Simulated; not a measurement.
# Where Te_O puts its levels in the gap of Li2O (Fm-3m)

Aim: at which Fermi levels does Te_O in Li2O (Fm-3m) change its charge? The model is a cell of 81 host atoms with 1 O taken out and 1 Te put in.

Main program and level: unnamed code; place-levels on PBEsol runs: charge-transition levels and formation energies with image-charge correction and potential alignment at the atomic sites; PAW set soft_1.

## 1. The structure

The cell holds 81 atoms: 54 Li, 26 O and 1 Te. Cell: a = 9.712 Å, b = 9.712 Å, c = 9.712 Å, α = 60.0°, β = 60.0°, γ = 60.0°. It derives from Li2O (space group Fm-3m). Nearest the centre at fractional (0.667, 0.333, 0.667): Te72 at 0.00 Å, Li62 at 1.98 Å, Li44 at 1.98 Å, Li58 at 1.98 Å, Li40 at 1.98 Å, Li31 at 1.98 Å, Li68 at 1.98 Å, Li34 at 1.98 Å.

As a file:

```xyz
81
Lattice="0.0000 6.8672 6.8672 6.8672 0.0000 6.8672 6.8672 6.8672 0.0000" Properties=species:S:1:pos:R:3 pbc="T T T"
Li    3.4336    3.4336    3.4336
Li    1.1445    1.1445    1.1445
O     0.0000    0.0000    0.0000
Li    5.7227    5.7227    3.4336
Li    3.4336    3.4336    1.1445
O     2.2891    2.2891    0.0000
Li    8.0117    8.0117    3.4336
Li    5.7227    5.7227    1.1445
O     4.5781    4.5781    0.0000
Li    5.7227    3.4336    5.7227
Li    3.4336    1.1445    3.4336
O     2.2891    0.0000    2.2891
Li    8.0117    5.7227    5.7227
Li    5.7227    3.4336    3.4336
O     4.5781    2.2891    2.2891
Li   10.3008    8.0117    5.7227
Li    8.0117    5.7227    3.4336
O     6.8672    4.5781    2.2891
Li    8.0117    3.4336    8.0117
Li    5.7227    1.1445    5.7227
O     4.5781    0.0000    4.5781
Li   10.3008    5.7227    8.0117
Li    8.0117    3.4336    5.7227
O     6.8672    2.2891    4.5781
Li   12.5898    8.0117    8.0117
Li   10.3008    5.7227    5.7227
O     9.1563    4.5781    4.5781
Li    3.4336    5.7227    5.7227
Li    1.1445    3.4336    3.4336
O     0.0000    2.2891    2.2891
Li    5.7227    8.0117    5.7227
Li    3.4336    5.7227    3.4336
O     2.2891    4.5781    2.2891
Li    8.0117   10.3008    5.7227
Li    5.7227    8.0117    3.4336
O     4.5781    6.8672    2.2891
Li    5.7227    5.7227    8.0117
Li    3.4336    3.4336    5.7227
O     2.2891    2.2891    4.5781
Li    8.0117    8.0117    8.0117
Li    5.7227    5.7227    5.7227
O     4.5781    4.5781    4.5781
Li   10.3008   10.3008    8.0117
Li    8.0117    8.0117    5.7227
O     6.8672    6.8672    4.5781
Li    8.0117    5.7227   10.3008
Li    5.7227    3.4336    8.0117
O     4.5781    2.2891    6.8672
Li   10.3008    8.0117   10.3008
Li    8.0117    5.7227    8.0117
O     6.8672    4.5781    6.8672
Li   12.5898   10.3008   10.3008
Li   10.3008    8.0117    8.0117
O     9.1563    6.8672    6.8672
Li    3.4336    8.0117    8.0117
Li    1.1445    5.7227    5.7227
O     0.0000    4.5781    4.5781
Li    5.7227   10.3008    8.0117
Li    3.4336    8.0117    5.7227
O     2.2891    6.8672    4.5781
Li    8.0117   12.5898    8.0117
Li    5.7227   10.3008    5.7227
O     4.5781    9.1563    4.5781
Li    5.7227    8.0117   10.3008
Li    3.4336    5.7227    8.0117
O     2.2891    4.5781    6.8672
Li    8.0117   10.3008   10.3008
Li    5.7227    8.0117    8.0117
O     4.5781    6.8672    6.8672
Li   10.3008   12.5898   10.3008
Li    8.0117   10.3008    8.0117
Te    6.8672    9.1563    6.8672
Li    8.0117    8.0117   12.5898
Li    5.7227    5.7227   10.3008
O     4.5781    4.5781    9.1563
Li   10.3008   10.3008   12.5898
Li    8.0117    8.0117   10.3008
O     6.8672    6.8672    9.1563
Li   12.5898   12.5898   12.5898
Li   10.3008   10.3008   10.3008
O     9.1563    9.1563    9.1563
```

The host's dielectric constants go in as inputs: 2.94 for the electrons alone, 7.44 with the ions, from a response run on this crystal (DFPT, PBEsol) at that run's own cell.

The cell's shortest repeat is 9.7 Å.

## 2. What was run first

Levels follow from differences of total energies between charge states, each relaxed by itself.

Random displacements of about 0.05 Å break the site symmetry at the start, so that the relaxation can reach a distorted minimum if there is one. Forces are taken at one point at (¼, ¼, ¼). The cell holds 1 electron more than the neutral one, with a uniform background that keeps it neutral on the whole. The electron count is odd, so at least one spin is unpaired; this run locks the moment at 1 μB.

The sampling was tested on the host first: at the k-points planned (1x1x1 shifted 0.25 0.25 0.25) its energy lies 0.004 eV an atom from the dense-mesh value, under the bound of 0.02 eV set for this test; that bounds the host's error, not the defect's.

One of the inputs; charge, spin and start change from state to state.

qm1_M1.relax/input.yaml

```yaml
crystal:
  lattice:
    - [0.0, 2.28906309, 2.28906309]
    - [2.28906309, 0.0, 2.28906309]
    - [2.28906309, 2.28906309, 0.0]
  atoms:
    - { symbol: Li, position: [0.75, 0.75, 0.75] }
    - { symbol: Li, position: [0.25, 0.25, 0.25] }
    - { symbol: O, position: [0.0, 0.0, 0.0] }
  supercell: [3, 3, 3]
  defects: [{ substitution: { at: 71, symbol: Te } }]
total_charge: -1
basis:
  ecutwfc: 420
  xc_grid: 2
hamiltonian:
  xc: pbesol
  pseudopotentials: { kind: paw, paw: { folder: soft_1 }, xc_functional: pbe }
kpoints:
  mp_grid: { grid: [1, 1, 1], shift: [0.25, 0.25, 0.25] }
magnetization:
  spin_polarized: true
  initial_magnetization: 1
  spin_locking: { lock_magnetization: hard }
scf:
  occupations: { method: fixed }
  max_iter: 80
output:
  forces: true
  charged_corrections: { epsilon: 2.94, static_epsilon: 7.44 }
relax:
  f_tol: 0.02
  max_steps: 80
  random_displacement: { amplitude: 0.05, seed: 890 }
checkpoint:
  write: "../qm1_M1.relax.run"
  compress: false
  write_wavefunctions: true
  write_every: 100000
```

Launch:

```
$ dft run input.yaml --threads 4 --pin off --max-ram 7536MiB --backend cpu --events-out ev --progress --plain --runs-dir out
```

Defect states can disperse in a cell of this size, so the energy is taken again at a 2×2×2 shifted mesh, on the relaxed structure.

The run of this state that the levels use, under PBEsol:

qm1_M1.point/input.yaml

```yaml
crystal:
  checkpoint: "../qm1_M1.relax.run"
  host: checkpoint
total_charge: -1
basis:
  ecutwfc: 420
  xc_grid: 2
hamiltonian:
  xc: pbesol
  pseudopotentials: { kind: paw, paw: { folder: soft_1 }, xc_functional: pbe }
kpoints:
  mp_grid: { grid: [2, 2, 2], shift: [0.5, 0.5, 0.5] }
magnetization:
  spin_polarized: true
  initial_magnetization: 1
  spin_locking: { lock_magnetization: hard }
scf:
  occupations: { method: fermi_dirac, width: 0.01 }
  max_iter: 80
output:
  forces: true
  eigenvalues: true
  charged_corrections:
    epsilon: 2.94
    static_epsilon: 7.44
    defect_position: [0.666667, 0.333333, 0.666667]
  eigenstates: { localisation: true }
  populations: true
  efg: {}
  band_densities: [{ bands: [v1, v1] }, { bands: [c1, c1] }]
  write_density: true
  write_potential: true
  volumetric_format: npy
checkpoint:
  read: "../qm1_M1.relax.run"
  write: "../qm1_M1.point.run"
  compress: false
  write_wavefunctions: false
  write_every: 100000
```

Relaxations under PBEsol at one point at (¼, ¼, ¼); times on 4 threads of Arm Neoverse V1, shared host:

```tsv
charge	moment (μB)	occupations	outcome	steps	largest displacement against the far atoms (Å)	time
−1	1	fixed	converged	11	0.41	3.3 min
0	0	fixed	converged	6	0.37	52 s
+1	1	fixed	converged	7	0.45	2.5 min
```

Single points under PBEsol at a 2×2×2 shifted mesh; times on 4 threads of Arm Neoverse V1, shared host:

```tsv
charge	moment (μB)	occupations	outcome	time
−1	1	fermi-dirac	converged	2.9 min
0	0	fermi-dirac	converged	67 s
+1	1	fermi-dirac	converged	2.6 min
```

Distances (Å) from Te72 to the nearest atoms after relaxation with PBEsol:

```tsv
charge	moment (μB)	1.	2.	3.	4.	5.	6.
−1	1	Li 2.35	Li 2.35	Li 2.35	Li 2.35	Li 2.35	Li 2.36
0	0	Li 2.35	Li 2.35	Li 2.35	Li 2.35	Li 2.35	Li 2.35
+1	1	Li 2.38	Li 2.38	Li 2.38	Li 2.38	Li 2.40	Li 2.40
```

## 3. Placing the levels, PBEsol

A charged cell interacts with its images and the background, and its potential has another zero than the host's. place-levels removes the first by a point-charge model, screened by the static dielectric constant since the ions have relaxed around the charge, and the second by comparing potentials at atoms far from the defect.

The host is a run of the defect-free crystal in the same cutoffs, grids and k-points, so that basis and sampling errors cancel in part in the differences. The host is run in a cell of 3 atoms on a matching mesh. Its band edges are searched through the zone by a band path, so the gap is smaller than, or equal to, that on the mesh. Chemical potentials are energies per atom of O (O2 molecule) and Te (trigonal tellurium), run with the same functional and cutoff.

levels.point.yaml

```yaml
host:
  run: host.point.run
states: [qm1_M1.point.run, q0.point.run, qp1_M1.point.run]
geometry_from:
  qm1_M1.point.run: qm1_M1.relax.run
  q0.point.run: q0.relax.run
  qp1_M1.point.run: qp1_M1.relax.run
  host.point.run: host.relax.run
chemical_potentials:
  O:
    energy: -558.291301
    dataset: <sha256 of the dataset>
  Te:
    energy: -6901.600714
    dataset: <sha256 of the dataset>
epsilon: 2.94
static_epsilon: 7.44
vertical:
  - { from: qm1_M1.point.run, to: qm1_M1.point_neutral.run }
  - { from: qp1_M1.point.run, to: qp1_M1.point_neutral.run }
```

Launch:

```
$ dft place-levels levels.point.yaml -- --threads 4 --pin off --max-ram 7536MiB
```

Numbers of over 12 decimals in the logs are rounded to 6 here.

What it wrote:

```text
[... repeated set-up lines and file paths are left out, and long positions are rounded to six places ...]
(+1/0) 0.762 eV above the valence edge, 4.118 eV under the conduction edge
(0/-1) 5.165 eV above the valence edge (+5.360 eV without the band-filling correction), in the conduction band
formation energy of charge +1: +6.703 eV with the Fermi level at the valence edge
formation energy of charge 0: +7.465 eV with the Fermi level at the valence edge
formation energy of charge -1: +12.629 eV with the Fermi level at the valence edge
vertical -1 to 0: no energy, since no alignment is typed
  the change from vertical[0].from (qm1_M1.point.run) to vertical[0].to (qm1_M1.point_neutral.run): by its potential at epsilon 2.94 it stands at 0.506 0.174 0.169, with an rms radius of about 3.8 Å (2.2 2.2 2.1 Å across the planes of the cell's vectors); [...]
vertical +1 to 0: no energy, since no alignment is typed
  the change from vertical[1].from (qp1_M1.point.run) to vertical[1].to (qp1_M1.point_neutral.run): by its potential at epsilon 2.94 it stands at 0.667 0.332 0.668, with an rms radius of about 2.4 Å (1.3 1.1 1.6 Å across the planes of the cell's vectors); [...]
  edges by pbesol, gap 4.880 eV; the host is sampled to repeats of 19.42 Å
  the defect's cells are sampled to repeats of 19.42 Å, like sampling
  charge +1: -32526.4509 eV with its correction of +0.827 eV, at epsilon 7.44, aligned at sites: +0.5044 eV, mean over 30 atomic sites at or beyond 4.86 Å from the defect at [0.6667, 0.3333, 0.6667], with +0.000000 for the charge's moments and without [...]
  states[2] (qp1_M1.point.run): levels filled in part (TS 0.002 eV): its energy is of no whole electron's
  charge 0: +0.000 eV for its dipole among its images, +0.000 omitted
  charge -1: -32514.4346 eV with its correction of -0.297 eV, at epsilon 7.44, aligned at sites: +0.6205 eV, mean over 30 atomic sites at or beyond 4.86 Å from the defect at [0.6667, 0.3333, 0.6667], with +0.000000 for the charge's moments and without [...]
  of states[2] (qp1_M1.point.run): it parts from the run at its places by a charge that spreads by about 1.6 Å along one vector (1.4 Å or more is wide), by its potential at epsilon 2.94, taken for that of held ions (one typed too small widens it), where the [...]
  of states[1] (q0.point.run): its alignment with the host at atomic sites is doubtful: the mean over the far sites moves by +0.5124 eV from their farther parts to their nearer, more than 0.05 eV. [...]
  of states[0] (qm1_M1.point.run): it parts from the run at its places by a charge that spreads by about 2.2 Å along one vector (1.4 Å or more is wide), by its potential at epsilon 2.94, taken for that of held ions (one typed too small widens it), where the [...]
  of vertical[0].from (qm1_M1.point.run): its displacements don't fall off away from the defect: farther atoms stand 0.021 Å off the host's places. [...]
  of vertical[0].to (qm1_M1.point_neutral.run): its displacements don't fall off away from the defect: farther atoms stand 0.021 Å off the host's places. [...]
  vertical[1].from (qp1_M1.point.run): levels filled in part (TS 0.002 eV): its energy is of no whole electron's
  of vertical[1].from (qp1_M1.point.run): its displacements don't fall off away from the defect: farther atoms stand 0.026 Å off the host's places. [...]
  of vertical[1].to (qp1_M1.point_neutral.run): its displacements don't fall off away from the defect: farther atoms stand 0.026 Å off the host's places. [...]
```

Wall time 0.42 s (4 threads of Arm Neoverse V1, shared host).

Under PBEsol the gap is 4.88 eV, (+1/0) 0.76, (0/−1) 5.16 (outside the gap) (with band filling) eV.

Levels between the charges placed, in eV above the valence top:

```tsv
	gap (eV)	(+1/0)	(0/−1)
PBEsol	4.88	0.76	5.16
```

Corrections by state:

```tsv
charge	moment (μB)	image terms and alignment (eV)	band filling (eV)	ε used	over the lowest of its charge, as the program ranks them, band filling apart (eV)
+1	1.0	0.827	-	7.44	0.000
0	0.0	0.000	-	-	0.000
−1	1.0	-0.297	-0.195	7.44	0.000
```

The charged structures listed were also run neutral, and place-levels reads from each pair, by the potential or the spins, how wide the charge is by which they differ; that can be the carrier of either run.

```tsv
charge	rms radius (Å)	spread where it is widest against the cell (Å)	wide from (Å)	reading
+1	2.4	1.65	1.37	wide
−1	3.8	2.23	1.37	wide
```

The neutral runs of these pairs need not share the spin of the lowest neutral state, and very wide values only mean spread over the cell.

From the program's caveats on the states, each cut to its opening words:

- charge +1 (1 μB): it parts from the run at its places by a charge that spreads by about 1.6 Å along one vector (1.4 Å or more is wide), by its potential at epsilon 2.94, taken [...]
- charge +1 (1 μB): its alignment with the host at atomic sites is doubtful: the mean over the far sites moves by +0.3988 eV from their farther parts to their nearer, more than [...]
- charge +1 (1 μB): its displacements don't fall off away from the defect: farther atoms stand 0.026 Å off the host's places
- charge 0: its alignment with the host at atomic sites is doubtful: the mean over the far sites moves by +0.5124 eV from their farther parts to their nearer, more than [...]
- charge 0: its displacements don't fall off away from the defect: farther atoms stand 0.016 Å off the host's places
- charge −1 (1 μB): it parts from the run at its places by a charge that spreads by about 2.2 Å along one vector (1.4 Å or more is wide), by its potential at epsilon 2.94, taken [...]
- charge −1 (1 μB): a band-filling correction moves a carrier to the host's band edge, which changes its energy by -0.195 eV
- charge −1 (1 μB): its alignment with the host at atomic sites is doubtful: the mean over the far sites moves by +0.4572 eV from their farther parts to their nearer, more than [...]
- charge −1 (1 μB): the host's ions (past the first shell or, of a walk that freed a part, those that it held) aren't shown at rest: they stand up to 0.120 Å off their sites, 3.35 [...]
- charge −1 (1 μB): its displacements don't fall off away from the defect: farther atoms stand 0.021 Å off the host's places

Chemical potentials of the elements' reference phases, run alike. Formation energies (elemental references), with the Fermi level at the valence top and at the conduction bottom (gap 4.88 eV):

```tsv
charge	at valence top (eV)	at conduction bottom (eV)	correction included (eV)
+1	6.70	11.58	0.83
0	7.46	7.46	0.00
−1	12.63	7.75	-0.49
```

```
Fermi level (eV)  lowest formation energy (eV)
            0.00                          6.70
            0.44                          7.15
            0.89                          7.46
            1.33                          7.46
            1.77                          7.46
            2.22                          7.46
            2.66                          7.46
            3.11                          7.46
            3.55                          7.46
            3.99                          7.46
            4.44                          7.46
            4.88                          7.46
```

(Part 1 of 2 ends here.)

[Logs are printed without paths, hosts, clocks, repeated set-up lines and the standing remarks that a program may print on its own settings, such as how far it seeks lower states.]

[Hosts, paths, dates, database ids (printed as entryN), source tags and the programs' standing remarks are cut or masked in the printed files.]

[Where a table of states has a column of steps, it counts the stored structures, which are thinned; the runs took as many ionic steps or more.]

[A defect's name tells the site on which it was built; relaxed atoms can leave that site.]

[For some hosts the program warned that the k-mesh of the response run may be too coarse for force constants and the static dielectric constant; such warnings are not shown here.]
